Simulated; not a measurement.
# The complex V_C-H in MgB2C2 (Pnnm) at charge +2, part 2 of 2

Wanted: the geometry of V_C-H at charge +2 in MgB2C2 (Pnnm), and the states that it brings. We take a cell of 80 host atoms with 1 C taken out and 1 H put in.

Plane-wave PAW DFT, PBEsol, r2SCAN and LDA; relaxation and single points of a defect supercell at fixed charge in a uniform background.

So far: Set-up; Geometry, PBEsol.

## (2) Geometry, PBEsol (continued)

Level of this step: plane-wave PAW DFT, PBEsol; relaxation of all atoms of a defect supercell at fixed charge in a uniform background.

The steps of the relaxation:

| step | energy less that of the first step (eV) | largest force component (eV/Å) |
| --- | --- | --- |
| 1 | 0.0000 | 6.0255 |
| 2 | -5.5176 | 2.7169 |
| 3 | -7.2792 | 0.9111 |
| 4 | -7.4277 | 0.4766 |
| 5 | -7.5267 | 0.5284 |
| 6 | -7.5597 | 0.3292 |
| 7 | -7.5726 | 0.1076 |
| 8 | -7.5724 | 0.0693 |
| 9 | -7.5726 | 0.1075 |
| 10 | -7.5723 | 0.0705 |
| 11 | -7.5788 | 0.0197 |

Relaxation steps 8, 10 were tried and not accepted.

The atoms that moved most (Å, from the sites as typed, ahead of the random displacement, the mean shift of all atoms taken out):

| atom | dx | dy | dz | length |
| --- | --- | --- | --- | --- |
| H80 | -0.012 | -0.402 | 0.407 | 0.572 |
| B52 | 0.177 | 0.100 | -0.337 | 0.394 |
| B45 | -0.241 | 0.145 | 0.001 | 0.281 |
| B71 | 0.039 | -0.108 | 0.113 | 0.161 |
| Mg61 | 0.063 | -0.058 | 0.031 | 0.091 |
| Mg22 | 0.043 | -0.058 | -0.030 | 0.079 |
| C58 | -0.006 | 0.077 | -0.003 | 0.077 |
| Mg43 | 0.050 | 0.057 | -0.003 | 0.076 |

The largest force component ends at 0.0197 eV/Å, within the tolerance of 0.02 eV/Å. The energy fell by 7.58 eV, counted from the randomly displaced start.

The atoms nearest to the centre after the run:

| atom | distance (Å) |
| --- | --- |
| H80 | 0.566 |
| B71 | 1.717 |
| B45 | 1.780 |
| B52 | 1.968 |
| Mg63 | 2.344 |
| Mg44 | 2.368 |
| Mg42 | 2.463 |
| C57 | 2.713 |
| C56 | 2.719 |
| C76 | 2.723 |
| C77 | 2.736 |

Neighbours of the added atoms: H80: B71 1.31, B45 1.93, Mg42 2.13 Å.

## (3) Single point

This run also reports how far each state near the gap is spread, and the spin density at the nuclei.

Contents of qp2_M1.point/input.yaml:

```yaml
crystal:
  checkpoint: "../qp2_M1.relax.run"
  host: checkpoint
total_charge: 2
basis:
  ecutwfc: 420
  xc_grid: 2
hamiltonian:
  xc: pbesol
kpoints:
  mp_grid: { grid: [1, 1, 1] }
magnetization:
  spin_polarized: true
  initial_magnetization: 1
  spin_locking: { lock_magnetization: hard }
scf:
  occupations: { method: fixed }
  max_iter: 80
output:
  forces: true
  eigenvalues: true
  charged_corrections:
    epsilon: [10.49, 6.47, 9.37]
    static_epsilon: [15.98, 10.31, 13.23]
    defect_position: [0.497092, 0.282568, 0.625]
  eigenstates: { localisation: true }
  populations: true
  efg: {}
checkpoint:
  read: "../qp2_M1.relax.run"
  write: "../qp2_M1.point.run"
  compress: false
  write_wavefunctions: false
  write_every: 100000
```

The run is started by

```
> dft run input.yaml --threads 4 --pin off --max-ram 6594MiB --backend cpu --events-out ev --progress --plain --runs-dir out
```

Numbers of over 12 decimals in the logs are rounded to 6 here.

The program printed:

```text
[...]
crystal.checkpoint: the structure is that of <dir>, a `relax` run, at its step 11: its result, under pbesol at a charge of 2 e; 80 atoms read, 0 with a starting moment; crystal.structure_sha256 for this input is
[...]
Crystal: 80 atoms, lattice volume = 732.606 Å³
Basis set: ecut = 420 eV, 14317 PW (Γ), exchange–correlation on 120×120×150 points (8 copies of the dense FFT grid, shifted against one another)
Bands: 270, of which v1, the nominal top of the filled ones, is band 190 counted from 1 (189 counted from 0)
Symmetry: 1 space group operations
[...]
k-points: 1
[...]
Stability of the state it starts from, as read at its close in the collinear treatment: not read negative (Ritz values of 1 − χ₀K, real part plus size of imaginary part, from 1.1 to 1.3, by its mixing steps under no symmetry); [...]
Starting moments: Σ|m| = 1 μB on 80 of 80 sites; this step starts from the density that it was given
[...]
SCF iter   1: F=—  HF=-43167.298143 eV  |F-HF|=—  |Δ(HF+E_count)|=         —  Δρ=6.07e-7 (↑6.07e-7 ↓5.96e-7)  dr2=1.59e-8  dr2_m=3.20e-10  M=1.000 μB ∫|m|=1.120 μB  β_m=0.30  ethr=1.33e-11  ⟨swp⟩=3.5  Hψ=1271  notcnv=0
[...]
SCF iter   2: F=-43167.298143 eV  HF=-43167.298143 eV  |F-HF|=1.88e-9  |Δ(HF+E_count)|=  8.80e-10  Δρ=4.36e-7 (↑4.36e-7 ↓4.25e-7)  dr2=6.45e-9  dr2_m=2.13e-10  M=1.000 μB ∫|m|=1.120 μB  ethr=4.20e-12  ⟨swp⟩=2.0  Hψ=927  notcnv=0
SCF 1 converged in 2 iterations: F = -43167.298143 eV  dr2 = 6.45e-9
[...]
SCF converged after 2 iterations
[...]
Magnetization: 1.0000 μB (190.0000 up, 189.0000 down)
Absolute magnetization: 1.1228 μB (∫|ρ↑−ρ↓|, with the PAW one-centre terms)
[...]
Per-site moments (μB) at R_I (Å): [(0.000819352, 0.949525), (-6.907436362355245e-5, 0.947574), (0.000961106, 0.949169), [... 77 left out ...]
Free energy (F): -43167.298143 eV
[...]
Internal energy: -43167.298143 eV  (E = F + TS)
E sigma→0 (E₀):  -43167.298143 eV
Fermi energy:    8.382096 (↑ 8.382096, ↓ 7.699119) eV
[...]
--- Forces (eV/Å), atoms counted from 1 ---
  atom   1  Mg    -0.00176811    -0.00141327    -0.00117932
  atom   2  Mg     0.00045980    -0.00198122     0.00034940
  [... 39 atoms left out ...]
  atom  42  Mg    -0.01493360     0.00357723     0.00007048
  [... 1 atom left out ...]
  atom  44  Mg    -0.00391939    -0.00131537     0.00451484
  atom  45  B      0.00575788     0.00722849     0.00523320
  [... 6 atoms left out ...]
  atom  52  B      0.01256798    -0.00463718     0.01971105
  [... 3 atoms left out ...]
  atom  56  C     -0.00142234    -0.00301356    -0.00400087
  atom  57  C     -0.00765367     0.00196418    -0.01053798
  [... 5 atoms left out ...]
  atom  63  Mg     0.00386326    -0.00096885    -0.00013439
  [... 7 atoms left out ...]
  atom  71  B     -0.00816844    -0.00174474     0.00508237
  [... 4 atoms left out ...]
  atom  76  C      0.00345252    -0.00104340     0.00069807
  [... 3 atoms left out ...]
  atom  80  H     -0.00225164    -0.01072201     0.01721842
  max |Σ_I F_I| component: 3.12e-5 eV/Å
--- PAW observables at the nuclei: V_zz in 10²¹ V/m², potentials from the cell's mean, atoms counted from 1 ---
  [... 82 lines on atoms farther from the defect left out ...]
  atom  42  Mg V_zz =    +1.113245   η = 0.3934   by run symmetry: allowed
            electrostatic potential = -1101.739874 V   contact ρ = 7762.558411 e/Å³   contact ρ_s (e/Å³): all electrons +0.066121, valence +0.071260
  [... 2 lines on atoms farther from the defect left out ...]
  atom  44  Mg V_zz =    +0.857053   η = 0.6375   by run symmetry: allowed
[...]
atom  45  B  V_zz =    -3.274076   η = 0.9808   by run symmetry: allowed
[...]
atom  52  B  V_zz =    -3.947392   η = 0.3055   by run symmetry: allowed
[...]
atom  56  C  V_zz =    +2.231414   η = 0.3875   by run symmetry: allowed
[...]
atom  57  C  V_zz =    +1.832584   η = 0.8647   by run symmetry: allowed
[...]
atom  63  Mg V_zz =    +0.881574   η = 0.2858   by run symmetry: allowed
[...]
atom  71  B  V_zz =    +2.470101   η = 0.9909   by run symmetry: allowed
[...]
atom  76  C  V_zz =    +2.463981   η = 0.2788   by run symmetry: allowed
[...]
atom  80  H  V_zz =    +1.141328   η = 0.3057   by run symmetry: allowed
[...]
F Makov-Payne    = n/a  (the rows are of the electrons' constant alone; dft place-levels tells what screens the charge)
[...]
--- Band table (eV) ---
[...]
--- Löwdin populations: 80 sites ---
  site symbol       q [e]    m [muB]
     0     Mg      8.3129     0.0028
     1     Mg      8.3132    -0.0002
  [... 39 atoms left out ...]
    41     Mg      8.3204     0.0027
  [... 1 atom left out ...]
    43     Mg      8.3668     0.0509
    44      B      3.2325     0.1905
  [... 6 atoms left out ...]
    51      B      3.0137     0.0673
  [... 3 atoms left out ...]
    55      C      4.5824     0.0267
    56      C      4.6044     0.0131
  [... 5 atoms left out ...]
    62     Mg      8.3539     0.0397
  [... 7 atoms left out ...]
    70      B      3.2563     0.0504
  [... 4 atoms left out ...]
    75      C      4.5789     0.0318
  [... 3 atoms left out ...]
    79      H      1.0053     0.0135
  spilling = 0.005052 (of n_electrons = 379.000000)
```

Wall time 11 s (4 threads of Intel Xeon Platinum 8375C at 2.90GHz (Ice Lake), shared host); peak memory 1.4 GiB; 41 s of CPU time.

From eigenstates.tsv, first k-point; energies on the run's zero. The participation number counts the atoms that a state is spread over, of 80; bands count from 0.

| spin | band | energy (eV) | occupation | participation | largest share on | share |
| --- | --- | --- | --- | --- | --- | --- |
| down | 183 | 6.986 | 1.00 | 38.0 | C17 | 0.06 |
| down | 184 | 7.022 | 1.00 | 31.1 | C20 | 0.09 |
| down | 185 | 7.076 | 1.00 | 33.3 | C54 | 0.07 |
| down | 186 | 7.093 | 1.00 | 35.2 | C75 | 0.06 |
| down | 187 | 7.645 | 1.00 | 55.6 | B45 | 0.04 |
| down | 188 | 7.699 | 1.00 | 31.0 | C13 | 0.04 |
| down | 189 | 8.647 | 0.00 | 28.2 | B45 | 0.10 |
| down | 190 | 9.201 | 0.00 | 32.3 | B52 | 0.09 |
| down | 191 | 9.296 | 0.00 | 34.8 | B71 | 0.07 |
| down | 192 | 9.571 | 0.00 | 41.3 | B45 | 0.07 |
| down | 193 | 9.586 | 0.00 | 56.8 | B31 | 0.04 |
| up | 184 | 7.007 | 1.00 | 30.8 | C20 | 0.09 |
| up | 185 | 7.059 | 1.00 | 32.2 | C16 | 0.07 |
| up | 186 | 7.079 | 1.00 | 34.7 | C37 | 0.06 |
| up | 187 | 7.585 | 1.00 | 54.8 | B45 | 0.05 |
| up | 188 | 7.696 | 1.00 | 31.0 | C13 | 0.04 |
| up | 189 | 8.382 | 1.00 | 32.0 | B45 | 0.09 |
| up | 190 | 9.130 | 0.00 | 28.7 | B52 | 0.11 |
| up | 191 | 9.257 | 0.00 | 34.1 | B71 | 0.08 |
| up | 192 | 9.529 | 0.00 | 42.4 | B45 | 0.06 |
| up | 193 | 9.551 | 0.00 | 52.7 | B6 | 0.04 |
| up | 194 | 9.586 | 0.00 | 54.3 | B32 | 0.05 |

Under PBEsol at the zone centre alone, the highest filled state is spin up, spread over 32 of 80 atoms, and the lowest empty one, 0.27 eV above it, is spin down, spread over 28 of 80 atoms.

Löwdin populations of the atoms near the centre, and their excess over far atoms of the same element, which can also hold differences between inequivalent host sites (the log counts sites from 0):

| atom | distance from the centre (Å) | electrons | excess |
| --- | --- | --- | --- |
| H80 | 0.57 | 1.005 | - |
| B71 | 1.72 | 3.256 | 0.135 |
| B45 | 1.78 | 3.232 | 0.111 |
| B52 | 1.97 | 3.014 | -0.108 |
| Mg63 | 2.34 | 8.354 | 0.040 |
| Mg44 | 2.37 | 8.367 | 0.053 |
| Mg42 | 2.46 | 8.320 | 0.006 |
| C57 | 2.71 | 4.604 | -0.013 |

The atoms' spheres hold 0.33 of the 1 μB, none over 0.04 μB.

Contact couplings A = (2/3) μ0 ge μB gN μN ρs / (2S h), for each element's most abundant magnetic isotope:

| atom | isotope | distance from the centre (Å) | contact spin density (e/Å³) | A (MHz) |
| --- | --- | --- | --- | --- |
| H80 | 1H | 0.57 | 0.0657 | 43.5 |
| C54 | 13C | 3.73 | 0.157 | 26.1 |
| Mg44 | 25Mg | 2.37 | 0.617 | -25.0 |
| Mg63 | 25Mg | 2.34 | 0.518 | -21.0 |
| C59 | 13C | 3.88 | 0.0575 | 9.6 |
| B71 | 11B | 1.72 | 0.0417 | 8.9 |
| C79 | 13C | 3.88 | 0.0516 | 8.6 |
| B45 | 11B | 1.78 | 0.0369 | 7.8 |
| Mg60 | 25Mg | 4.78 | 0.146 | -5.9 |
| Mg21 | 25Mg | 4.78 | 0.139 | -5.6 |

## (4) Single point on the relaxed structure, r2SCAN

r2SCAN on the same structure is run to see how far the result rests on the functional, though not on the errors that semilocal functionals share.

Contents of qp2_M1.r2scan/input.yaml:

```yaml
crystal:
  checkpoint: "../qp2_M1.relax.run"
  host: checkpoint
total_charge: 2
basis:
  ecutwfc: 500
  xc_grid: 2
hamiltonian:
  xc: r2scan
kpoints:
  mp_grid: { grid: [1, 1, 1] }
magnetization:
  spin_polarized: true
  initial_magnetization: 1
  spin_locking: { lock_magnetization: hard }
scf:
  occupations: { method: fermi_dirac, width: 0.01 }
  max_iter: 80
output:
  forces: true
  eigenvalues: true
  charged_corrections:
    epsilon: [10.49, 6.47, 9.37]
    static_epsilon: [15.98, 10.31, 13.23]
    defect_position: [0.497092, 0.282568, 0.625]
checkpoint:
  write: "../qp2_M1.r2scan.run"
  compress: false
  write_wavefunctions: false
  write_every: 100000
```

The program printed:

```text
[...]
Warning: This run holds its total moment fixed (magnetization.spin_locking.lock_magnetization: hard) and mixes its density by anderson or broyden (scf.mixing.algorithm, typed or taken by auto). [...]
[...]
Crystal: 80 atoms, lattice volume = 732.606 Å³
Basis set: ecut = 500 eV, 18615 PW (Γ), exchange–correlation on 128×128×162 points (8 copies of the dense FFT grid, shifted against one another)
Bands: 270, of which v1, the nominal top of the filled ones, is band 190 counted from 1 (189 counted from 0)
Symmetry: 1 space group operations
[...]
k-points: 1
[...]
Starting moments: Σ|m| = 1 μB on 80 of 80 sites
[...]
--- Forces (eV/Å), atoms counted from 1 ---
  atom   1  Mg    -0.00799044    -0.02616965    -0.00609165
  atom   2  Mg    -0.00620466    -0.02881522    -0.00363773
  [... 39 atoms left out ...]
  atom  42  Mg    -0.02563374    -0.04383410     0.01484630
  [... 1 atom left out ...]
  atom  44  Mg    -0.05731342     0.07348983    -0.01694905
  atom  45  B     -0.08684946     0.05499623    -0.02078098
  [... 6 atoms left out ...]
  atom  52  B      0.12105991    -0.11824351    -0.18154416
  [... 3 atoms left out ...]
  atom  56  C     -0.05205385    -0.06229248     0.06693087
  atom  57  C     -0.24856579     0.03681346    -0.05700404
  [... 5 atoms left out ...]
  atom  63  Mg    -0.03472121     0.04334255     0.01711774
  [... 7 atoms left out ...]
  atom  71  B     -0.03097242    -0.10126251    -0.04798436
  [... 4 atoms left out ...]
  atom  76  C     -0.05809729    -0.05270503    -0.05858759
  [... 3 atoms left out ...]
  atom  80  H      0.18676235    -0.01012360     0.24415515
  max |Σ_I F_I| component: 1.98e-3 eV/Å
[...]
--- Band table (eV) ---
[...]
[key lines of the parts left out:]
SCF converged after 15 iterations
Magnetization: 1.0000 μB (190.0000 up, 189.0000 down)
Free energy (F): -43682.405321 eV
Fermi energy:    8.662404 (↑ 8.865812, ↓ 8.320263) eV
```

Wall time 23 s (4 threads); peak memory 2 GiB.

Under r2SCAN at the zone centre alone the largest force component on this structure is 0.25 eV/Å, so it isn't at rest in these settings. Filled and empty levels lie 0.57 eV apart, against 0.27 eV under PBEsol at the same k-points.

The largest moments in the atoms' spheres: B45 0.05, Mg44 0.02, C55 0.02, Mg63 0.02, H80 0.02, C54 0.02 μB.

## (5) Single point, LDA

LDA on the same structure is run to see how far the result rests on the functional, though not on the errors that semilocal functionals share.

qp2_M1.lda/input.yaml, as its differences from qp2_M1.r2scan/input.yaml of step 4:

```diff
@@ -5,6 +5,6 @@
 basis:
-  ecutwfc: 500
+  ecutwfc: 420
   xc_grid: 2
 hamiltonian:
-  xc: r2scan
+  xc: lda
 kpoints:
@@ -26,3 +26,3 @@
 checkpoint:
-  write: "../qp2_M1.r2scan.run"
+  write: "../qp2_M1.lda.run"
   compress: false
```

The program printed:

```text
[...]
Crystal: 80 atoms, lattice volume = 732.606 Å³
Basis set: ecut = 420 eV, 14317 PW (Γ), exchange–correlation on 120×120×150 points (8 copies of the dense FFT grid, shifted against one another)
Bands: 270, of which v1, the nominal top of the filled ones, is band 190 counted from 1 (189 counted from 0)
Symmetry: 1 space group operations
[...]
k-points: 1
[...]
Starting moments: Σ|m| = 1 μB on 80 of 80 sites
[...]
SCF iter   1: F=—  HF=-42835.195479 eV  |F-HF|=—  |Δ(HF+E_count)|=         —  Δρ=5.80e-2 (↑5.73e-2 ↓5.80e-2)  dr2=1.18e2  dr2_m=6.19e-2  M=1.000 μB ∫|m|=1.008 μB  β_m=0.30  ethr=3.10e-3  ⟨swp⟩=6.0  Hψ=2236  notcnv=0  defer=40
[...]
--- Forces (eV/Å), atoms counted from 1 ---
  atom   1  Mg     0.00064626    -0.00370314    -0.00253747
  atom   2  Mg    -0.00523061    -0.00619988    -0.00198602
  [... 39 atoms left out ...]
  atom  42  Mg    -0.00195068    -0.04219706     0.01870975
  [... 1 atom left out ...]
  atom  44  Mg    -0.05381497     0.03528169    -0.01904443
  atom  45  B     -0.15061281    -0.00582318     0.01090575
  [... 6 atoms left out ...]
  atom  52  B      0.07585350    -0.12153996    -0.13435131
  [... 3 atoms left out ...]
  atom  56  C     -0.05011232     0.06333715     0.04667676
  atom  57  C     -0.12288335     0.06719434    -0.05998023
  [... 5 atoms left out ...]
  atom  63  Mg    -0.04856455     0.03148803     0.02760786
  [... 7 atoms left out ...]
  atom  71  B      0.07684737    -0.06765934     0.14635947
  [... 4 atoms left out ...]
  atom  76  C     -0.03763210     0.05418470    -0.05828732
  [... 3 atoms left out ...]
  atom  80  H      0.01880898    -0.00670897     0.04717049
  max |Σ_I F_I| component: 3.82e-5 eV/Å
[...]
--- Band table (eV) ---
[...]
[key lines of the parts left out:]
SCF converged after 11 iterations
Magnetization: 1.0000 μB (190.0000 up, 189.0000 down)
Free energy (F): -42793.891135 eV
Fermi energy:    8.318555 (↑ 8.583467, ↓ 7.953421) eV
```

It took 9.1 s on 4 threads; peak memory 1.4 GiB.

Under LDA at the zone centre alone the largest force component on this structure is 0.15 eV/Å, so it isn't at rest in these settings. Filled and empty levels lie 0.19 eV apart, against 0.27 eV under PBEsol at the same k-points.

The atoms' spheres hold 0.34 of the 1 μB, none over 0.04 μB.

From the caveats of place-levels on the PBEsol run of this state at the zone centre alone, each cut to its opening words:

- charge +2 (1 μB): how wide its charge is, is not read beside other atoms or cores, and a band state would take no correction
- charge +2 (1 μB): its only k-point is the zone centre, where a defect's energies can be off by tenths of an eV or more
- charge +2 (1 μB): its displacements don't fall off away from the defect: farther atoms stand 0.024 Å off the host's places

Against step 4 (now LDA and cutoff 420 eV), the absolute moment goes from 1.25 to 1.08 μB.

## (6) What came out

| Item | Value |
| --- | --- |
| charge | +2 |
| total moment | 1.00 μB, locked in the input |
| energy gained in the first finished relaxation of this state as set up | 7.58 eV, from the start as set up |
| largest displacement from the places given at the start (PBEsol) | 0.57 Å |
| atoms nearest to the centre (PBEsol) | H 0.57, B 1.72, B 1.78, B 1.97, Mg 2.34, Mg 2.37 Å |
| highest filled state at the first k-point | spin up, spread over 32 of 80 atoms |
| lowest empty state at the first k-point | 0.27 eV above it, spin down, spread over 28 of 80 atoms |

What this shows: At charge +2 the cell relaxes by 7.58 eV from its start (a figure that depends in part on that start) in its first finished relaxation; after the last one (PBEsol) atoms stand up to 0.57 Å from the places given at the start; at the first k-point the highest filled state is spread over 32 of 80 atoms and the lowest empty one lies 0.27 eV above it. place-levels (PBEsol) holds charge +2 at 1 μB, and puts (+3/+2) at -0.15 eV (no change of the lowest state) and (+2/+1) at -0.42 eV (no change of the lowest state) above the valence top, with a gap of 1.29 eV. The energy fell by 7.579 eV from the randomly displaced start; against the sites as typed, H80 ends farthest off, by 0.57 Å, once the mean shift is taken out. Under PBEsol the spin or a carrier reads as spread out; as far as it is, those hyperfine couplings shrink as the cell grows and aren't those of a centre alone. Under r2SCAN at the zone centre alone the largest force component on this structure is 0.25 eV/Å, so it isn't at rest in these settings. Limits: sampling at the zone centre alone can move energies of charged and open-shell states by tenths of an eV or more in cells of this size; the images are only 8.5 Å apart; PBEsol makes the gap too small and tends to spread out bound carriers.

[Logs are printed without paths, hosts, clocks, repeated set-up lines and the standing remarks that a program may print on its own settings, such as how far it seeks lower states.]

[Hosts, paths, dates, database ids (printed as entryN), source tags and the programs' standing remarks are cut or masked in the printed files.]

[A defect's name tells the site on which it was built; relaxed atoms can leave that site.]

[For some hosts the program warned that the k-mesh of the response run may be too coarse for force constants and the static dielectric constant; such warnings are not shown here.]
